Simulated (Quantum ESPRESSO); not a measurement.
## Fixed-spin-moment curve of NiPt3

Wanted: E(M) for NiPt3 from a parallel start.

Calculated with Quantum ESPRESSO 7.5; PBE; plane waves with GBRV 1.5 PBE potentials, no spin-orbit coupling.

## (1) Set-up

It takes space group Pm-3m (No. 221, cubic). The conventional cell has a = 3.855 Å, b = 3.855 Å, c = 3.855 Å, α = 90.00°, β = 90.00°, γ = 90.00°. Ni has 12 Pt at 2.73 Å nearest. Nearest to Pt lie 4 Ni at 2.73 Å and 8 Pt at 2.73 Å. Farther neighbours are not listed.

The cell comes from Materials Project 2023-11-01, a database of computed structures, and need not be the stable phase.

## (2) The free run

The input, pw.in:

```
&CONTROL
  calculation = 'scf'
  prefix = 'pwscf'
  outdir = './tmp'
  pseudo_dir = './pseudo'
  disk_io = 'nowf'
/
&SYSTEM
  ibrav = 0
  celldm(1) = 8
  nat = 4
  ntyp = 2
  ecutwfc = 40
  ecutrho = 280
  nbnd = 43
  occupations = 'smearing'
  smearing = 'fd'
  degauss = 0.00999582
  nspin = 2
  starting_magnetization(1) = 0.0556
  starting_magnetization(2) = 0
/
&ELECTRONS
  conv_thr = 8d-09
  electron_maxstep = 150
  mixing_beta = 0.3
/
ATOMIC_SPECIES
Ni     58.6934 ni_pbe_v1.4.uspp.F.UPF
Pt    195.0840 pt_pbe_v1.4.uspp.F.UPF
CELL_PARAMETERS alat
   0.9106204218011    0.0000000000000    0.0000000000000
   0.0000000000000    0.9106204218011    0.0000000000000
   0.0000000000000    0.0000000000000    0.9106204218011
ATOMIC_POSITIONS crystal
Ni      0.0000000000    0.0000000000    0.0000000000
Pt      0.0000000000    0.5000000000    0.5000000000
Pt      0.5000000000    0.0000000000    0.5000000000
Pt      0.5000000000    0.5000000000    0.0000000000
K_POINTS automatic
8 8 8 0 0 0
```

The run is started by

```
$ OMP_NUM_THREADS=1 mpirun -n 2 pw.x -nk 2 -in pw.in > pw.out
```

Log:

```text
Program PWSCF v.7.5 starts

     Message from routine setup:
     using ibrav=0 with symmetry is DISCOURAGED, use correct ibrav instead

     K-points division:     npool     =       2
     Subspace diagonalization in iterative solution of the eigenvalue problem:

     G-vector sticks info
     --------------------
     sticks:   dense  smooth     PW     G-vecs:    dense   smooth      PW
     Sum        1185     673    213                30647    13205    2325

     Using Slab Decomposition

     bravais-lattice index     =            0
     lattice parameter (alat)  =       8.0000  a.u.
     unit-cell volume          =     386.6180 (a.u.)^3
     number of atoms/cell      =            4
     number of atomic types    =            2
     number of electrons       =        66.00
     number of Kohn-Sham states=           43
     kinetic-energy cutoff     =      40.0000  Ry
     charge density cutoff     =     280.0000  Ry
     scf convergence threshold =      8.0E-09
     mixing beta               =       0.3000
     number of iterations used =            8  plain     mixing
     Exchange-correlation=  SLA  PW   PBX  PBC
                           (   1   4   3   4   0   0   0)

     celldm(1)=   8.000000  celldm(2)=   0.000000  celldm(3)=   0.000000
     celldm(4)=   0.000000  celldm(5)=   0.000000  celldm(6)=   0.000000

     crystal axes: (cart. coord. in units of alat)
               a(1) = (   0.910620   0.000000   0.000000 )
               a(2) = (   0.000000   0.910620   0.000000 )
               a(3) = (   0.000000   0.000000   0.910620 )

     reciprocal axes: (cart. coord. in units 2 pi/alat)
               b(1) = (  1.098152  0.000000  0.000000 )
               b(2) = (  0.000000  1.098152  0.000000 )
               b(3) = (  0.000000  0.000000  1.098152 )

     PseudoPot. # 1 for Ni read from file:
     ni_pbe_v1.4.uspp.F.UPF
     Pseudo is Ultrasoft + core correction, Zval = 18.0
     Generated by new atomic code, or converted to UPF format
     Using radial grid of  865 points,  6 beta functions with:
                l(1) =   0
                l(2) =   0
                l(3) =   1
                l(4) =   1
                l(5) =   2
                l(6) =   2
     Q(r) pseudized with 10 coefficients,  rinner =    0.980   0.980   0.980
                                                       0.980   0.980

     PseudoPot. # 2 for Pt read from file:
     pt_pbe_v1.4.uspp.F.UPF
     Pseudo is Ultrasoft + core correction, Zval = 16.0
     Generated by new atomic code, or converted to UPF format
     Using radial grid of  985 points,  6 beta functions with:
                l(1) =   0
                l(2) =   0
                l(3) =   1
                l(4) =   1
                l(5) =   2
                l(6) =   2
     Q(r) pseudized with  8 coefficients,  rinner =    1.300   1.300   1.300
                                                       1.300   1.300

     atomic species   valence    mass     pseudopotential
     Ni               18.00    58.69340     Ni( 1.00)
     Pt               16.00   195.08400     Pt( 1.00)

     Starting magnetic structure
     atomic species   magnetization
     Ni              0.056
     Pt              0.000

     48 Sym. Ops., with inversion, found

   Cartesian axes

     site n.     atom                  positions (alat units)
         1        Ni     tau(   1) = (   0.0000000   0.0000000   0.0000000  )
         2        Pt     tau(   2) = (   0.0000000   0.4553102   0.4553102  )
         3        Pt     tau(   3) = (   0.4553102   0.0000000   0.4553102  )
         4        Pt     tau(   4) = (   0.4553102   0.4553102   0.0000000  )

     number of k points=    35  Fermi-Dirac smearing, width (Ry)=  0.0100
                       cart. coord. in units 2pi/alat
        k(    1) = (   0.0000000   0.0000000   0.0000000), wk =   0.0019531
        k(    2) = (   0.0000000   0.0000000   0.1372690), wk =   0.0117188
        k(    3) = (   0.0000000   0.0000000   0.2745381), wk =   0.0117188
        k(    4) = (   0.0000000   0.0000000   0.4118071), wk =   0.0117188
        k(    5) = (   0.0000000   0.0000000  -0.5490762), wk =   0.0058594
        [... 30 further k-points ...]

     Dense  grid:    30647 G-vectors     FFT dimensions: (  40,  40,  40)

     Smooth grid:    13205 G-vectors     FFT dimensions: (  30,  30,  30)

     Check: negative core charge=   -0.000004
     Generating pointlists ...
     new r_m :   0.2656 (alat units)  2.1249 (a.u.) for type    1
     new r_m :   0.2656 (alat units)  2.1249 (a.u.) for type    2

     Initial potential from superposition of free atoms

     starting charge      62.5000, renormalised to      66.0000

     negative rho (up, down):  2.832E-01 2.832E-01
     Starting wfcs are   49 randomized atomic wfcs

     Self-consistent Calculation

     iteration #  1     ecut=    40.00 Ry     beta= 0.30
     Davidson diagonalization with overlap
     ethr =  1.00E-02,  avg # of iterations =  3.2

     negative rho (up, down):  2.677E-01 2.670E-01

     total energy              =    -973.22822762 Ry
     estimated scf accuracy    <      12.46016299 Ry

     total magnetization       =     1.10 Bohr mag/cell
     absolute magnetization    =     1.15 Bohr mag/cell

     iteration #  2     ecut=    40.00 Ry     beta= 0.30
     Davidson diagonalization with overlap
     ethr =  1.00E-02,  avg # of iterations =  2.8

     negative rho (up, down):  2.624E-01 2.618E-01

     total energy              =    -974.64087740 Ry
     estimated scf accuracy    <       7.94125446 Ry

     total magnetization       =     0.08 Bohr mag/cell
     absolute magnetization    =     0.09 Bohr mag/cell

     iteration #  3     ecut=    40.00 Ry     beta= 0.30
     Davidson diagonalization with overlap
     ethr =  1.00E-02,  avg # of iterations =  2.0

     negative rho (up, down):  2.581E-01 2.568E-01

     total energy              =    -975.27753236 Ry
     estimated scf accuracy    <       0.66051056 Ry

     total magnetization       =     1.30 Bohr mag/cell
     absolute magnetization    =     1.35 Bohr mag/cell

     [... further iterations left out ...]

     iteration # 13     ecut=    40.00 Ry     beta= 0.30
     Davidson diagonalization with overlap
     ethr =  3.62E-08,  avg # of iterations =  1.0

     negative rho (up, down):  2.551E-01 2.518E-01

     total energy              =    -975.39499198 Ry
     estimated scf accuracy    <       0.00001988 Ry

     total magnetization       =     1.01 Bohr mag/cell
     absolute magnetization    =     1.10 Bohr mag/cell

     iteration # 14     ecut=    40.00 Ry     beta= 0.30
     Davidson diagonalization with overlap
     ethr =  3.01E-08,  avg # of iterations =  1.0

     negative rho (up, down):  2.551E-01 2.517E-01

     total energy              =    -975.39499294 Ry
     estimated scf accuracy    <       0.00000007 Ry

     total magnetization       =     1.01 Bohr mag/cell
     absolute magnetization    =     1.11 Bohr mag/cell

     iteration # 15     ecut=    40.00 Ry     beta= 0.30
     Davidson diagonalization with overlap
     ethr =  1.04E-10,  avg # of iterations =  2.4

     negative rho (up, down):  2.551E-01 2.517E-01

     total energy              =    -975.39499296 Ry
     estimated scf accuracy    <       0.00000075 Ry

     total magnetization       =     1.02 Bohr mag/cell
     absolute magnetization    =     1.11 Bohr mag/cell

     iteration # 16     ecut=    40.00 Ry     beta= 0.30
     Davidson diagonalization with overlap
     ethr =  1.04E-10,  avg # of iterations =  2.2

     negative rho (up, down):  2.551E-01 2.517E-01

     Magnetic moment per site  (integrated on atomic sphere of radius R)
     atom   1 (R=0.266)  charge= 17.0818  magn=  0.6603
     atom   2 (R=0.266)  charge= 13.9228  magn=  0.1315
     atom   3 (R=0.266)  charge= 13.9228  magn=  0.1315
     atom   4 (R=0.266)  charge= 13.9228  magn=  0.1315

     End of self-consistent calculation

     [... lines left out ...]
     the Fermi energy is    21.1332 ev

!    total energy              =    -975.39499301 Ry
     estimated scf accuracy    <          1.3E-09 Ry
     smearing contrib. (-TS)   =      -0.02609933 Ry
     internal energy E=F+TS    =    -975.36889367 Ry

     The total energy is F=E-TS. E is the sum of the following terms:
     one-electron contribution =    -275.62898429 Ry
     hartree contribution      =     192.89872744 Ry
     xc contribution           =    -206.33743397 Ry
     ewald contribution        =    -686.30120285 Ry

     total magnetization       =     1.02 Bohr mag/cell
     absolute magnetization    =     1.11 Bohr mag/cell

     convergence has been achieved in  16 iterations

=------------------------------------------------------------------------------=
   JOB DONE.
=------------------------------------------------------------------------------=
```

Run time: 52 s. Hardware: 2 MPI ranks of Arm Neoverse V2, shared host; peak memory 0.29 GiB; 1.7 min of CPU time.

Spin moment in the atom's sphere by atom:

```
atom  spin moment in the atom's sphere (μB)
 Ni1                                  0.660
 Pt2                                  0.132
 Pt3                                  0.132
 Pt4                                  0.132
```

Numbers from this step:

```
smearing term TS       : 0.3551 eV
magnetization          : 1.015 μB
absolute magnetization : 1.111 μB
final state            : ferromagnetic
```

## (3) Moment fixed at 0 μB

The two spin channels are filled to separate Fermi energies, so that the total moment meets the target. Half of the up one less the down one is the slope dE/dM.

Changes to pw.in since step 2:

```diff
@@ -14,3 +14,3 @@
   ecutrho = 280
-  nbnd = 43
+  nbnd = 44
   occupations = 'smearing'
@@ -19,4 +19,5 @@
   nspin = 2
-  starting_magnetization(1) = 0.0556
+  starting_magnetization(1) = 0.0028
   starting_magnetization(2) = 0
+  tot_magnetization = 0
 /
```

Log:

```text
     [... lines left out ...]
Program PWSCF v.7.5 starts
     [... lines left out ...]
     number of atoms/cell      =            4
     [... lines left out ...]
     number of electrons       =        66.00 (up:  33.00, down:  33.00)
     number of Kohn-Sham states=           44
     kinetic-energy cutoff     =      40.0000  Ry
     charge density cutoff     =     280.0000  Ry
     scf convergence threshold =      8.0E-09
     [... lines left out ...]
     48 Sym. Ops., with inversion, found
     [... lines left out ...]
     number of k points=    35  Fermi-Dirac smearing, width (Ry)=  0.0100
     [... lines left out ...]
     iteration # 15     ecut=    40.00 Ry     beta= 0.30
     [... lines left out ...]
     Magnetic moment per site  (integrated on atomic sphere of radius R)
     atom   1 (R=0.266)  charge= 17.0931  magn=  0.0000
     atom   2 (R=0.266)  charge= 13.9199  magn= -0.0000
     atom   3 (R=0.266)  charge= 13.9199  magn= -0.0000
     atom   4 (R=0.266)  charge= 13.9199  magn= -0.0000
     [... lines left out ...]
     the spin up/dw Fermi energies are    21.0998   21.0999 ev
!    total energy              =    -975.39383358 Ry
     estimated scf accuracy    <          4.9E-09 Ry
     smearing contrib. (-TS)   =      -0.02953861 Ry
     [... lines left out ...]
     total magnetization       =    -0.00 Bohr mag/cell
     absolute magnetization    =     0.00 Bohr mag/cell
     convergence has been achieved in  15 iterations
```

It took 50 s on 2 MPI ranks; peak memory 0.3 GiB; 100 s of CPU time.

Read from the output:

| Quantity | Value |
| --- | --- |
| magnetization | 0 μB |
| absolute magnetization | 0 μB |
| half the difference of the two Fermi energies | 0 meV |
| largest moment | 0 μB |

## (4) Moment fixed at 0.269 μB

Changes to pw.in since step 3:

```diff
@@ -19,5 +19,5 @@
   nspin = 2
-  starting_magnetization(1) = 0.0028
+  starting_magnetization(1) = 0.0149
   starting_magnetization(2) = 0
-  tot_magnetization = 0
+  tot_magnetization = 0.269
 /
```

Log:

```text
     [... lines left out ...]
Program PWSCF v.7.5 starts
     [... lines left out ...]
     number of atoms/cell      =            4
     [... lines left out ...]
     number of electrons       =        66.00 (up:  33.13, down:  32.87)
     number of Kohn-Sham states=           44
     kinetic-energy cutoff     =      40.0000  Ry
     charge density cutoff     =     280.0000  Ry
     scf convergence threshold =      8.0E-09
     [... lines left out ...]
     48 Sym. Ops., with inversion, found
     [... lines left out ...]
     number of k points=    35  Fermi-Dirac smearing, width (Ry)=  0.0100
     [... lines left out ...]
     iteration # 16     ecut=    40.00 Ry     beta= 0.30
     [... lines left out ...]
     Magnetic moment per site  (integrated on atomic sphere of radius R)
     atom   1 (R=0.266)  charge= 17.0920  magn=  0.2221
     atom   2 (R=0.266)  charge= 13.9202  magn=  0.0210
     atom   3 (R=0.266)  charge= 13.9202  magn=  0.0210
     atom   4 (R=0.266)  charge= 13.9202  magn=  0.0210
     [... lines left out ...]
     the spin up/dw Fermi energies are    21.0852   21.1191 ev
!    total energy              =    -975.39401040 Ry
     estimated scf accuracy    <          6.6E-09 Ry
     smearing contrib. (-TS)   =      -0.02914854 Ry
     [... lines left out ...]
     total magnetization       =     0.27 Bohr mag/cell
     absolute magnetization    =     0.31 Bohr mag/cell
     convergence has been achieved in  16 iterations
```

Wall time 51 s (2 MPI ranks); peak memory 0.3 GiB; 1.7 min of CPU time.

Spin moment in the atom's sphere by atom:

```
atom  spin moment in the atom's sphere (μB)
 Ni1                                  0.222
 Pt2                                  0.021
 Pt3                                  0.021
 Pt4                                  0.021
```

Read from the output:

```yaml
magnetization: 0.269 μB
absolute_magnetization: 0.308 μB
half_the_difference_of_the_two_fermi_energies: -17 meV
```

## (5) Moment fixed at 0.538 μB

Changes to pw.in since step 4:

```diff
@@ -19,5 +19,5 @@
   nspin = 2
-  starting_magnetization(1) = 0.0149
+  starting_magnetization(1) = 0.0299
   starting_magnetization(2) = 0
-  tot_magnetization = 0.269
+  tot_magnetization = 0.538
 /
```

Log:

```text
     [... lines left out ...]
Program PWSCF v.7.5 starts
     [... lines left out ...]
     number of atoms/cell      =            4
     [... lines left out ...]
     number of electrons       =        66.00 (up:  33.27, down:  32.73)
     number of Kohn-Sham states=           44
     kinetic-energy cutoff     =      40.0000  Ry
     charge density cutoff     =     280.0000  Ry
     scf convergence threshold =      8.0E-09
     [... lines left out ...]
     48 Sym. Ops., with inversion, found
     [... lines left out ...]
     number of k points=    35  Fermi-Dirac smearing, width (Ry)=  0.0100
     [... lines left out ...]
     iteration # 14     ecut=    40.00 Ry     beta= 0.30
     [... lines left out ...]
     Magnetic moment per site  (integrated on atomic sphere of radius R)
     atom   1 (R=0.266)  charge= 17.0893  magn=  0.4156
     atom   2 (R=0.266)  charge= 13.9209  magn=  0.0505
     atom   3 (R=0.266)  charge= 13.9209  magn=  0.0505
     atom   4 (R=0.266)  charge= 13.9209  magn=  0.0505
     [... lines left out ...]
     the spin up/dw Fermi energies are    21.0851   21.1331 ev
!    total energy              =    -975.39443724 Ry
     estimated scf accuracy    <          3.1E-09 Ry
     smearing contrib. (-TS)   =      -0.02815480 Ry
     [... lines left out ...]
     total magnetization       =     0.54 Bohr mag/cell
     absolute magnetization    =     0.61 Bohr mag/cell
     convergence has been achieved in  14 iterations
```

It took 44 s on 2 MPI ranks; peak memory 0.3 GiB.

This step gave:

| Quantity | Value |
| --- | --- |
| magnetization | 0.538 μB |
| absolute magnetization | 0.606 μB |
| half the difference of the two Fermi energies | -24 meV |
| largest moment | 0.4156 μB |

## (6) What a mistake does

One input was spoiled on purpose, to see how the program answers.

The input, pw.in:

```
&CONTROL
  calculation = 'scf'
  prefix = 'pwscf'
  outdir = './tmp'
  pseudo_dir = './pseudo'
  disk_io = 'nowf'
/
&SYSTEM
  ibrav = 0
  nat = 4
  ntyp = 2
  ecutwfc = 40
  ecutrho = 280
  nbnd = 43
  occupations = 'smearing'
  smearing = 'fd'
  degauss = 0.00999582
  nspin = 2
  starting_magnetization(1) = 0.0556
  starting_magnetization(2) = 0
&ELECTRONS
  conv_thr = 8d-09
  electron_maxstep = 75
  mixing_beta = 0.3
/
ATOMIC_SPECIES
Ni     58.6934 ni_pbe_v1.4.uspp.F.UPF
Pt    195.0840 pt_pbe_v1.4.uspp.F.UPF
CELL_PARAMETERS angstrom
   3.8550366000    0.0000000000    0.0000000000
   0.0000000000    3.8550366000    0.0000000000
   0.0000000000    0.0000000000    3.8550366000
ATOMIC_POSITIONS crystal
Ni      0.0000000000    0.0000000000    0.0000000000
Pt      0.0000000000    0.5000000000    0.5000000000
Pt      0.5000000000    0.0000000000    0.5000000000
Pt      0.5000000000    0.5000000000    0.0000000000
K_POINTS automatic
8 8 8 0 0 0
```

Log:

```text
     [... lines left out ...]
Program PWSCF v.7.5 starts
     Error in routine  read_namelists (1):
      bad line in namelist &system: "&ELECTRONS" (error could be in the previous line)
 %%%%%%%%%%%%%%%%%%%%%%%%%%%%%%%%%%%%%%%%%%%%%%%%%%%%%%%%%%%%%%%%%%%%%%%%%%%%%%
     stopping ...
```

It took 0.49 s on 2 MPI ranks; peak memory 0.05 GiB.

The program refused the input before any cycle.

The program's message: “read_namelists (1): bad line in namelist &system: "&ELECTRONS" (error could be in the previous line)”

The fault put into the input: a namelist without its slash.

## (7) All moments

The runs not shown differ in the target, the start and the number of states alone. The point at 1.02 μB is the free run, entered with slope zero.

The energy over the lowest by total spin moment:

```
total spin moment (μB a cell)  energy over the lowest (meV a cell)
                        0.000                                 15.8
                        0.269                                 13.4
                        0.538                                 7.56
                        0.808                                 1.80
                        1.015                                    0
                        1.077                                0.186
                        1.346                                 6.03
                        1.615                                 21.4
```

The dE/dM by total spin moment:

```
total spin moment (μB a cell)  dE/dM (meV/μB)
                        0.000        -0.00460
                        0.269           -17.0
                        0.538           -24.0
                        0.808           -16.1
                        1.015               0
                        1.077            6.15
                        1.346            38.6
                        1.615            76.5
```

The largest site moment by total spin moment:

```
total spin moment (μB a cell)  largest site moment (μB)
                        0.000                    2.5e-5
                        0.269                     0.222
                        0.538                     0.416
                        0.808                     0.569
                        1.015                     0.660
                        1.077                     0.684
                        1.346                     0.772
                        1.615                     0.846
```

## (8) Summary of results

```
moment of the free run      : 1.02 μB a cell
energy at zero total moment : 15.8 meV a cell over the lowest
```

At zero total moment the site moments vanish, so the 16 meV a cell is the energy of forming them. The points show one minimum alone. The cell holds one seeded atom, so opposed orders, which may lie lower, cannot form in it. Energies are free energies at an electronic temperature of 1580 K, which lowers moments and differences where the moments are itinerant.

[Logs and program files are shortened in this print: banners, set-up blocks, solver, clock and traceback lines can be left out without a mark of their own.]

[Logs are printed without paths, hosts, clocks, repeated set-up lines and the standing remarks that a program may print on its own settings, such as how far it seeks lower states.]

[Hosts, paths, dates, database ids (printed as entryN), source tags and the programs' standing remarks are cut or masked in the printed files.]

[Where a cell is said to come from a database of computed structures, the database is the Materials Project.]
